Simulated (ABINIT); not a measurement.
# Zero-point renormalisation of the gap of BAs by perturbation theory, part 2 of 4

Aim: the zero-point and thermal shift of the gap of BAs in non-adiabatic Allen–Heine–Cardona theory.

ABINIT 10.8.3; DFT LDA, scalar-relativistic, plane waves, PseudoDojo norm-conserving pseudopotentials.

So far. Step 3 (Phonons and first-order potentials): The ε∞ is isotropic, 10.14. Step 6 (The electron–phonon self-energy, k-mesh 8×8×8, fine …): On the mass shell the zero-point shift moves by +52 meV from the mesh before. The band edge has moved to another point of the mesh, so part of the change comes from another state.

### 7. Self-energy, k-mesh 16×16×16, fine mesh 16×16×16

A denser mesh for the sum, with the potentials interpolated from the coarse one.

Contents of eph_q16.abi:

```
# electron-phonon self-energy
optdriver 7
eph_task 4
getddb_filepath "merged_DDB"
getdvdb_filepath "merged_DVDB"
getwfk_filepath "nscf16_19o_WFK"
getpot_filepath "gso_POT"
ddb_ngqpt 4 4 4
eph_ngqpt_fine 16 16 16
eph_stern 1
eph_intmeth 1
zcut 0.01 eV
tmesh 0.0 100.0 9
gw_qprange 0
symsigma 1
eph_frohl_ntheta 12
nfreqsp 241
freqspmax 2.4 eV
prtphdos 0
mixprec 1
boxcutmin 1.1
tolwfr 1.0d-14

# basis, mesh and filling
ecut 40.0
ngkpt 16 16 16
nshiftk 1
shiftk 0.0 0.0 0.0
istwfk *1
occopt 1
nband 19
nstep 100
diemac 9.0
prtebands 0
prtgsr 0

# cell and atoms
acell 3*1.0 Angstrom
rprim 
    -2.3885 0.0 2.3885
    0.0 2.3885 2.3885
    -2.3885 2.3885 0.0
ntypat 2
znucl 5 33
natom 2
typat 1 2
xred 
    0.0 0.0 0.0
    0.25 0.25 0.25
pp_dirpath "./pseudo"
pseudos "B.upf, As.upf"
```

Started as:

```
$ OMP_NUM_THREADS=1 mpirun -n 4 abinit eph_q16.abi > eph_q16.log
```

Numbers of over 12 decimals in the logs are rounded to 6 here.

The log of the run:

```text
- input  file    -> eph_q16.abi
- output file    -> eph_q16.abo
- root for input  files -> eph_q16i
- root for output files -> eph_q16o

 Symmetries : space group F-4 3 m (#216); Bravais cF (face-center cubic)
================================================================================
 Values of the parameters that define the memory need of the present run
     intxc =       0    ionmov =       0      iscf =       7    lmnmax =       6
     lnmax =       6     mgfft =      20  mpssoang =       3    mqgrid =    3001
[...]
tolwfr      1.00000000E-14
            tmesh      0.00000000E+00  1.00000000E+02  9.00000000E+00
            typat      1  2
           xangst      0.0000000000E+00  0.0000000000E+00  0.0000000000E+00
[...]
xcart      0.0000000000E+00  0.0000000000E+00  0.0000000000E+00
                      -2.2568054259E+00  2.2568054259E+00  2.2568054259E+00
             xred      0.0000000000E+00  0.0000000000E+00  0.0000000000E+00
                       2.5000000000E-01  2.5000000000E-01  2.5000000000E-01
             zcut      3.67493222E-04 Hartree
            znucl        5.00000   33.00000

================================================================================
```

The job ended after 62 s (4 MPI ranks of Arm Neoverse V1, shared host; peak memory 0.18 GiB).

Bands 1 to 9 are filled; E_QP and Z are left blank where the level sits near a pole and the linearised equation fails. Self energy, by row:

```
T (K)     k1     k2  k3  band  E_KS (eV)  E_QP (eV)  E_QP - E_KS (eV)  Re Sigma(E_KS) (eV)  Im Sigma(E_KS) (eV)      Z  Fan-Migdal (eV)  Debye-Waller (eV)
    0      0      0   0     7      6.438      6.479             0.042                0.044               -0.001  0.939           -0.986               1.03
    0      0      0   0     8      6.438      6.479             0.042                0.044               -0.001  0.939           -0.986               1.03
    0      0      0   0     9      6.438      6.479             0.042                0.044               -0.001  0.939           -0.986               1.03
    0      0      0   0    10      9.702          -                 -               -0.088               -0.145      -           -0.835              0.747
    0      0      0   0    11      9.702          -                 -               -0.088               -0.145      -           -0.835              0.747
    0      0      0   0    12      9.702          -                 -               -0.088               -0.145      -           -0.835              0.747
  300      0      0   0     7      6.438      6.488              0.05                0.055               -0.001  0.904            -1.86              1.915
  300      0      0   0     8      6.438      6.488              0.05                0.055               -0.001  0.904            -1.86              1.915
  300      0      0   0     9      6.438      6.488              0.05                0.055               -0.001  0.904            -1.86              1.915
  300      0      0   0    10      9.702          -                 -               -0.087               -0.177      -           -1.594              1.507
  300      0      0   0    11      9.702          -                 -               -0.087               -0.177      -           -1.594              1.507
  300      0      0   0    12      9.702          -                 -               -0.087               -0.177      -           -1.594              1.507
  600      0      0   0     7      6.438      6.508              0.07                0.086               -0.002   0.81            -3.27              3.356
  600      0      0   0     8      6.438      6.508              0.07                0.086               -0.002   0.81            -3.27              3.356
  600      0      0   0     9      6.438      6.508              0.07                0.086               -0.002   0.81            -3.27              3.356
  600      0      0   0    10      9.702          -                 -               -0.111               -0.263      -           -2.814              2.703
  600      0      0   0    11      9.702          -                 -               -0.111               -0.263      -           -2.814              2.703
  600      0      0   0    12      9.702          -                 -               -0.111               -0.263      -           -2.814              2.703
    0  0.375  0.375   0     8      2.721          -                 -                -0.01               -0.036      -           -0.545              0.535
    0  0.375  0.375   0     9      2.721          -                 -                -0.01               -0.036      -           -0.545              0.535
    0  0.375  0.375   0    10      7.593      7.545            -0.047                -0.05               -0.001  0.946           -0.789              0.739
  300  0.375  0.375   0     8      2.721          -                 -               -0.002               -0.052      -           -0.904              0.902
  300  0.375  0.375   0     9      2.721          -                 -               -0.002               -0.052      -           -0.904              0.902
  300  0.375  0.375   0    10      7.593      7.534            -0.058               -0.064               -0.001  0.917           -1.751              1.687
  600  0.375  0.375   0     8      2.721      2.726             0.004                0.004               -0.084  1.045           -1.526               1.53
  600  0.375  0.375   0     9      2.721      2.726             0.004                0.004               -0.084  1.045           -1.526               1.53
  600  0.375  0.375   0    10      7.593      7.508            -0.085               -0.098               -0.002  0.863            -3.22              3.122
```

Non-adiabatic Allen-Heine-Cardona theory, fixed cell. Shift of the fundamental gap, on the mass shell against temperature:

```csv
temperature (K),"shift of the fundamental gap, on the mass shell (meV)"
0,-94
100,-96
200,-105
300,-119
400,-138
500,-161
600,-184
700,-209
800,-235
```

On the mass shell the zero-point shift moves by +2 meV from the mesh before.

### 8. Self-energy, k-mesh 24×24×24, fine mesh 24×24×24

A denser mesh for the sum, with the potentials interpolated from the coarse one.

eph_q24.abi, as its differences from eph_q16.abi of step 7:

```diff
@@ -5,6 +5,6 @@
 getdvdb_filepath "merged_DVDB"
-getwfk_filepath "nscf16_19o_WFK"
+getwfk_filepath "nscf24_19o_WFK"
 getpot_filepath "gso_POT"
 ddb_ngqpt 4 4 4
-eph_ngqpt_fine 16 16 16
+eph_ngqpt_fine 24 24 24
 eph_stern 1
@@ -25,3 +25,3 @@
 ecut 40.0
-ngkpt 16 16 16
+ngkpt 24 24 24
 nshiftk 1
```

Started as:

```
$ OMP_NUM_THREADS=1 mpirun -n 4 abinit eph_q24.abi > eph_q24.log
```

The log of the run:

```text
- input  file    -> eph_q24.abi
- output file    -> eph_q24.abo
- root for input  files -> eph_q24i
- root for output files -> eph_q24o

 Symmetries : space group F-4 3 m (#216); Bravais cF (face-center cubic)
================================================================================
 Values of the parameters that define the memory need of the present run
     intxc =       0    ionmov =       0      iscf =       7    lmnmax =       6
     lnmax =       6     mgfft =      20  mpssoang =       3    mqgrid =    3001
[...]
tolwfr      1.00000000E-14
            tmesh      0.00000000E+00  1.00000000E+02  9.00000000E+00
            typat      1  2
           xangst      0.0000000000E+00  0.0000000000E+00  0.0000000000E+00
[...]
xcart      0.0000000000E+00  0.0000000000E+00  0.0000000000E+00
                      -2.2568054259E+00  2.2568054259E+00  2.2568054259E+00
             xred      0.0000000000E+00  0.0000000000E+00  0.0000000000E+00
                       2.5000000000E-01  2.5000000000E-01  2.5000000000E-01
             zcut      3.67493222E-04 Hartree
            znucl        5.00000   33.00000

================================================================================
```

It took 3 min on 4 MPI ranks; peak memory 0.36 GiB.

Bands 1 to 9 are filled; E_QP and Z are left blank where the level sits near a pole and the linearised equation fails. Self energy, by row:

```csv
T (K),k1,k2,k3,band,E_KS (eV),E_QP (eV),E_QP - E_KS (eV),Re Sigma(E_KS) (eV),Im Sigma(E_KS) (eV),Z,Fan-Migdal (eV),Debye-Waller (eV)
0,0,0,0,7,6.438,6.48,0.042,0.045,-0.001,0.941,-0.987,1.031
0,0,0,0,8,6.438,6.48,0.042,0.045,-0.001,0.941,-0.987,1.031
0,0,0,0,9,6.438,6.48,0.042,0.045,-0.001,0.941,-0.987,1.031
0,0,0,0,10,9.702,-,-,-0.053,-0.13,-,-0.801,0.748
0,0,0,0,11,9.702,-,-,-0.053,-0.13,-,-0.801,0.748
0,0,0,0,12,9.702,-,-,-0.053,-0.13,-,-0.801,0.748
300,0,0,0,7,6.438,6.488,0.05,0.055,-0.001,0.908,-1.885,1.94
300,0,0,0,8,6.438,6.488,0.05,0.055,-0.001,0.908,-1.885,1.94
300,0,0,0,9,6.438,6.488,0.05,0.055,-0.001,0.908,-1.885,1.94
300,0,0,0,10,9.702,-,-,-0.059,-0.157,-,-1.586,1.527
300,0,0,0,11,9.702,-,-,-0.059,-0.157,-,-1.586,1.527
300,0,0,0,12,9.702,-,-,-0.059,-0.157,-,-1.586,1.527
600,0,0,0,7,6.438,6.507,0.069,0.083,-0.002,0.833,-3.321,3.404
600,0,0,0,8,6.438,6.507,0.069,0.083,-0.002,0.833,-3.321,3.404
600,0,0,0,9,6.438,6.507,0.069,0.083,-0.002,0.833,-3.321,3.404
600,0,0,0,10,9.702,-,-,-0.08,-0.234,-,-2.823,2.743
600,0,0,0,11,9.702,-,-,-0.08,-0.234,-,-2.823,2.743
600,0,0,0,12,9.702,-,-,-0.08,-0.234,-,-2.823,2.743
0,0.4167,0.4167,0,8,2.527,2.524,-0.003,-0.004,-0.03,0.605,-0.521,0.516
0,0.4167,0.4167,0,9,2.527,2.524,-0.003,-0.004,-0.03,0.605,-0.521,0.516
0,0.4167,0.4167,0,10,7.584,7.537,-0.047,-0.049,-0.001,0.953,-0.772,0.723
300,0.4167,0.4167,0,8,2.527,2.529,0.002,0.004,-0.047,0.553,-0.864,0.868
300,0.4167,0.4167,0,9,2.527,2.529,0.002,0.004,-0.047,0.553,-0.864,0.868
300,0.4167,0.4167,0,10,7.584,7.522,-0.062,-0.065,-0.001,0.944,-1.76,1.695
600,0.4167,0.4167,0,8,2.527,-,-,0.013,-0.08,-,-1.456,1.469
600,0.4167,0.4167,0,9,2.527,-,-,0.013,-0.08,-,-1.456,1.469
600,0.4167,0.4167,0,10,7.584,7.489,-0.096,-0.102,-0.003,0.933,-3.253,3.15
```

Non-adiabatic Allen-Heine-Cardona theory, fixed cell. Shift of the fundamental gap, on the mass shell against temperature:

```csv
temperature (K),"shift of the fundamental gap, on the mass shell (meV)"
0,-94
100,-97
200,-106
300,-120
400,-139
500,-162
600,-185
700,-210
800,-236
```

On the mass shell the zero-point shift moves by +0 meV from the mesh before. The band edge has moved to another point of the mesh, so part of the change comes from another state.

### 9. Bands for the sum, k-mesh 32×32×32

The geometry of step 4 again, with the k-mesh changed.

Contents of nscf32_19.abi:

```
# bands on the mesh of the sum
iscf -2
getden_filepath "gso_DEN"
tolwfr 1.0d-16
nbdbuf 4
prtwf 1

# basis, mesh and filling
ecut 40.0
ngkpt 32 32 32
nshiftk 1
shiftk 0.0 0.0 0.0
istwfk *1
occopt 1
nband 23
nstep 100
diemac 9.0
prtebands 0
prtgsr 0

# cell and atoms
acell 3*1.0 Angstrom
rprim 
    -2.3885 0.0 2.3885
    0.0 2.3885 2.3885
    -2.3885 2.3885 0.0
ntypat 2
znucl 5 33
natom 2
typat 1 2
xred 
    0.0 0.0 0.0
    0.25 0.25 0.25
pp_dirpath "./pseudo"
pseudos "B.upf, As.upf"
```

The mesh is denser.

Started as:

```
$ OMP_NUM_THREADS=1 mpirun -n 4 abinit nscf32_19.abi > nscf32_19.log
```

The log of the run:

```text
- input  file    -> nscf32_19.abi
- output file    -> nscf32_19.abo
- root for input  files -> nscf32_19i
- root for output files -> nscf32_19o

 Symmetries : space group F-4 3 m (#216); Bravais cF (face-center cubic)
================================================================================
 Values of the parameters that define the memory need of the present run
     intxc =       0    ionmov =       0      iscf =      -2    lmnmax =       6
     lnmax =       6     mgfft =      40  mpssoang =       3    mqgrid =    3001
[...]
[...]
                       outvars : Printing only first  50 k-points.
           xangst      0.0000000000E+00  0.0000000000E+00  0.0000000000E+00
[...]
xcart      0.0000000000E+00  0.0000000000E+00  0.0000000000E+00
                      -2.2568054259E+00  2.2568054259E+00  2.2568054259E+00
             xred      0.0000000000E+00  0.0000000000E+00  0.0000000000E+00
                       2.5000000000E-01  2.5000000000E-01  2.5000000000E-01
            znucl        5.00000   33.00000

================================================================================
```

Wall time 5.9 min (4 MPI ranks); peak memory 0.25 GiB; 24 min of CPU time.

This step gave:

```
gap on the mesh of this run : 1.141 eV
```

Against step 4 (now k-mesh 32×32×32), the gap on the mesh of this run goes from 1.35 eV to 1.14 eV.

### 10. The electron–phonon self-energy, k-mesh 32×32×32, fine mesh 32×32×32

A denser mesh for the sum, with the potentials interpolated from the coarse one.

eph_q32.abi, as its differences from eph_q24.abi of step 8:

```diff
@@ -5,6 +5,6 @@
 getdvdb_filepath "merged_DVDB"
-getwfk_filepath "nscf24_19o_WFK"
+getwfk_filepath "nscf32_19o_WFK"
 getpot_filepath "gso_POT"
 ddb_ngqpt 4 4 4
-eph_ngqpt_fine 24 24 24
+eph_ngqpt_fine 32 32 32
 eph_stern 1
@@ -25,3 +25,3 @@
 ecut 40.0
-ngkpt 24 24 24
+ngkpt 32 32 32
 nshiftk 1
```

Started as:

```
$ OMP_NUM_THREADS=1 mpirun -n 4 abinit eph_q32.abi > eph_q32.log
```

The log of the run:

```text
- input  file    -> eph_q32.abi
- output file    -> eph_q32.abo
- root for input  files -> eph_q32i
- root for output files -> eph_q32o

 Symmetries : space group F-4 3 m (#216); Bravais cF (face-center cubic)
================================================================================
 Values of the parameters that define the memory need of the present run
     intxc =       0    ionmov =       0      iscf =       7    lmnmax =       6
     lnmax =       6     mgfft =      20  mpssoang =       3    mqgrid =    3001
[...]
tolwfr      1.00000000E-14
            tmesh      0.00000000E+00  1.00000000E+02  9.00000000E+00
            typat      1  2
           xangst      0.0000000000E+00  0.0000000000E+00  0.0000000000E+00
[...]
xcart      0.0000000000E+00  0.0000000000E+00  0.0000000000E+00
                      -2.2568054259E+00  2.2568054259E+00  2.2568054259E+00
             xred      0.0000000000E+00  0.0000000000E+00  0.0000000000E+00
                       2.5000000000E-01  2.5000000000E-01  2.5000000000E-01
             zcut      3.67493222E-04 Hartree
            znucl        5.00000   33.00000

================================================================================
```

It took 6.6 min on 4 MPI ranks; peak memory 0.68 GiB.

Bands 1 to 9 are filled; E_QP and Z are left blank where the level sits near a pole and the linearised equation fails. Self energy, by row:

```csv
T (K),k1,k2,k3,band,E_KS (eV),E_QP (eV),E_QP - E_KS (eV),Re Sigma(E_KS) (eV),Im Sigma(E_KS) (eV),Z,Fan-Migdal (eV),Debye-Waller (eV)
0,0,0,0,7,6.438,6.48,0.042,0.045,-0.001,0.941,-0.987,1.032
0,0,0,0,8,6.438,6.48,0.042,0.045,-0.001,0.941,-0.987,1.032
0,0,0,0,9,6.438,6.48,0.042,0.045,-0.001,0.941,-0.987,1.032
0,0,0,0,10,9.702,-,-,-0.071,-0.121,-,-0.819,0.748
0,0,0,0,11,9.702,-,-,-0.071,-0.121,-,-0.819,0.748
0,0,0,0,12,9.702,-,-,-0.071,-0.121,-,-0.819,0.748
300,0,0,0,7,6.438,6.489,0.052,0.056,-0.001,0.924,-1.896,1.952
300,0,0,0,8,6.438,6.489,0.052,0.056,-0.001,0.924,-1.896,1.952
300,0,0,0,9,6.438,6.489,0.052,0.056,-0.001,0.924,-1.896,1.952
300,0,0,0,10,9.702,-,-,-0.079,-0.153,-,-1.616,1.537
300,0,0,0,11,9.702,-,-,-0.079,-0.153,-,-1.616,1.537
300,0,0,0,12,9.702,-,-,-0.079,-0.153,-,-1.616,1.537
600,0,0,0,7,6.438,6.518,0.08,0.086,-0.004,0.932,-3.343,3.429
600,0,0,0,8,6.438,6.518,0.08,0.086,-0.004,0.932,-3.343,3.429
600,0,0,0,9,6.438,6.518,0.08,0.086,-0.004,0.932,-3.343,3.429
600,0,0,0,10,9.702,-,-,-0.105,-0.232,-,-2.868,2.763
600,0,0,0,11,9.702,-,-,-0.105,-0.232,-,-2.868,2.763
600,0,0,0,12,9.702,-,-,-0.105,-0.232,-,-2.868,2.763
0,0.4062,0.4062,0,8,2.568,-,-,-0.002,-0.038,-,-0.523,0.521
0,0.4062,0.4062,0,9,2.568,-,-,-0.002,-0.038,-,-0.523,0.521
0,0.4062,0.4062,0,10,7.579,7.531,-0.047,-0.049,0,0.955,-0.777,0.727
300,0.4062,0.4062,0,8,2.568,-,-,0.003,-0.057,-,-0.879,0.883
300,0.4062,0.4062,0,9,2.568,-,-,0.003,-0.057,-,-0.879,0.883
300,0.4062,0.4062,0,10,7.579,7.519,-0.059,-0.064,-0.001,0.924,-1.775,1.711
600,0.4062,0.4062,0,8,2.568,2.575,0.007,0.008,-0.094,0.97,-1.489,1.497
600,0.4062,0.4062,0,9,2.568,2.575,0.007,0.008,-0.094,0.97,-1.489,1.497
600,0.4062,0.4062,0,10,7.579,7.493,-0.086,-0.1,-0.002,0.86,-3.279,3.179
```

Non-adiabatic Allen-Heine-Cardona theory, fixed cell. Shift of the fundamental gap, on the mass shell against temperature:

| temperature (K) | shift of the fundamental gap, on the mass shell (meV) |
| --- | --- |
| 0 | -94 |
| 100 | -97 |
| 200 | -105 |
| 300 | -120 |
| 400 | -139 |
| 500 | -162 |
| 600 | -186 |
| 700 | -211 |
| 800 | -236 |

On the mass shell the zero-point shift moves by +0 meV from the mesh before. The band edge has moved to another point of the mesh, so part of the change comes from another state.

(Part 2 of 4 ends here.)

[Launcher and loader lines and one remark on files are left out of these logs.]

[Logs are printed without paths, hosts, clocks, repeated set-up lines and the standing remarks that a program may print on its own settings, such as how far it seeks lower states.]

[Hosts, paths, dates, database ids (printed as entryN), source tags and the programs' standing remarks are cut or masked in the printed files.]
